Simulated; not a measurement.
```cif
data_tac
_symmetry_space_group_name_H-M 'Fm-3m'
_symmetry_Int_Tables_number 225
_cell_length_a 4.4394
_cell_length_b 4.4394
_cell_length_c 4.4394
_cell_angle_alpha 90.000
_cell_angle_beta 90.000
_cell_angle_gamma 90.000
_cell_volume 87.49
loop_
_atom_site_label
_atom_site_type_symbol
_atom_site_symmetry_multiplicity
_atom_site_Wyckoff_symbol
_atom_site_fract_x
_atom_site_fract_y
_atom_site_fract_z
_atom_site_occupancy
Ta1 Ta 4 a 0.00000 0.00000 0.00000 1
C1 C 4 b 0.50000 0.00000 0.00000 1
_calc_subject 'Lattice dynamics of TaC (Fm-3m)'
_calc_method 'DFT PBEsol, scalar-relativistic, plane waves, norm-conserving pseudopotentials'
_calc_program 'unnamed code'
_calc_settings_of_one_run 'cutoff 1115.67 eV, 16×16×16 k-mesh, Methfessel-Paxton occupations, smearing width 0.15 eV'
_calc_cost '4 runs, 18 min in all on 4 threads of Arm Neoverse N1, shared host (the runs of this entry)'
_calc_notes 'The database entry behind the starting cell differs from later determinations by our own check (0.1 to 0.3 % short, probably kX units). With no gap, or one that is small against the smearing, the frequencies hang on the k mesh and the smearing, most of all near Kohn anomalies. The phonon runs are without spin polarisation, although the cell has an odd electron count. Spin-orbit coupling is left out, which can matter for the heavy elements here. These are harmonic frequencies at zero temperature: anharmonic shifts, linewidths and thermal expansion are left out.'
_calc_space_group_after_relaxation_within_0p01_a 'Fm-3m'
_calc_volume_per_atom '10.9 Å³'
_calc_electronic_character 'no gap on this mesh'
_calc_highest_optical_mode_at_the_zone_centre_no_lo_to_term '563 cm⁻¹'
_calc_lowest_optical_zone_centre_mode '563 cm⁻¹'
_calc_imaginary_modes_at_gamma_the_only_wavevector_solved 'none'
```

[Logs are printed without paths, hosts, clocks, repeated set-up lines and the standing remarks that a program may print on its own settings, such as how far it seeks lower states.]

[Hosts, paths, dates, database ids (printed as entryN), source tags and the programs' standing remarks are cut or masked in the printed files.]
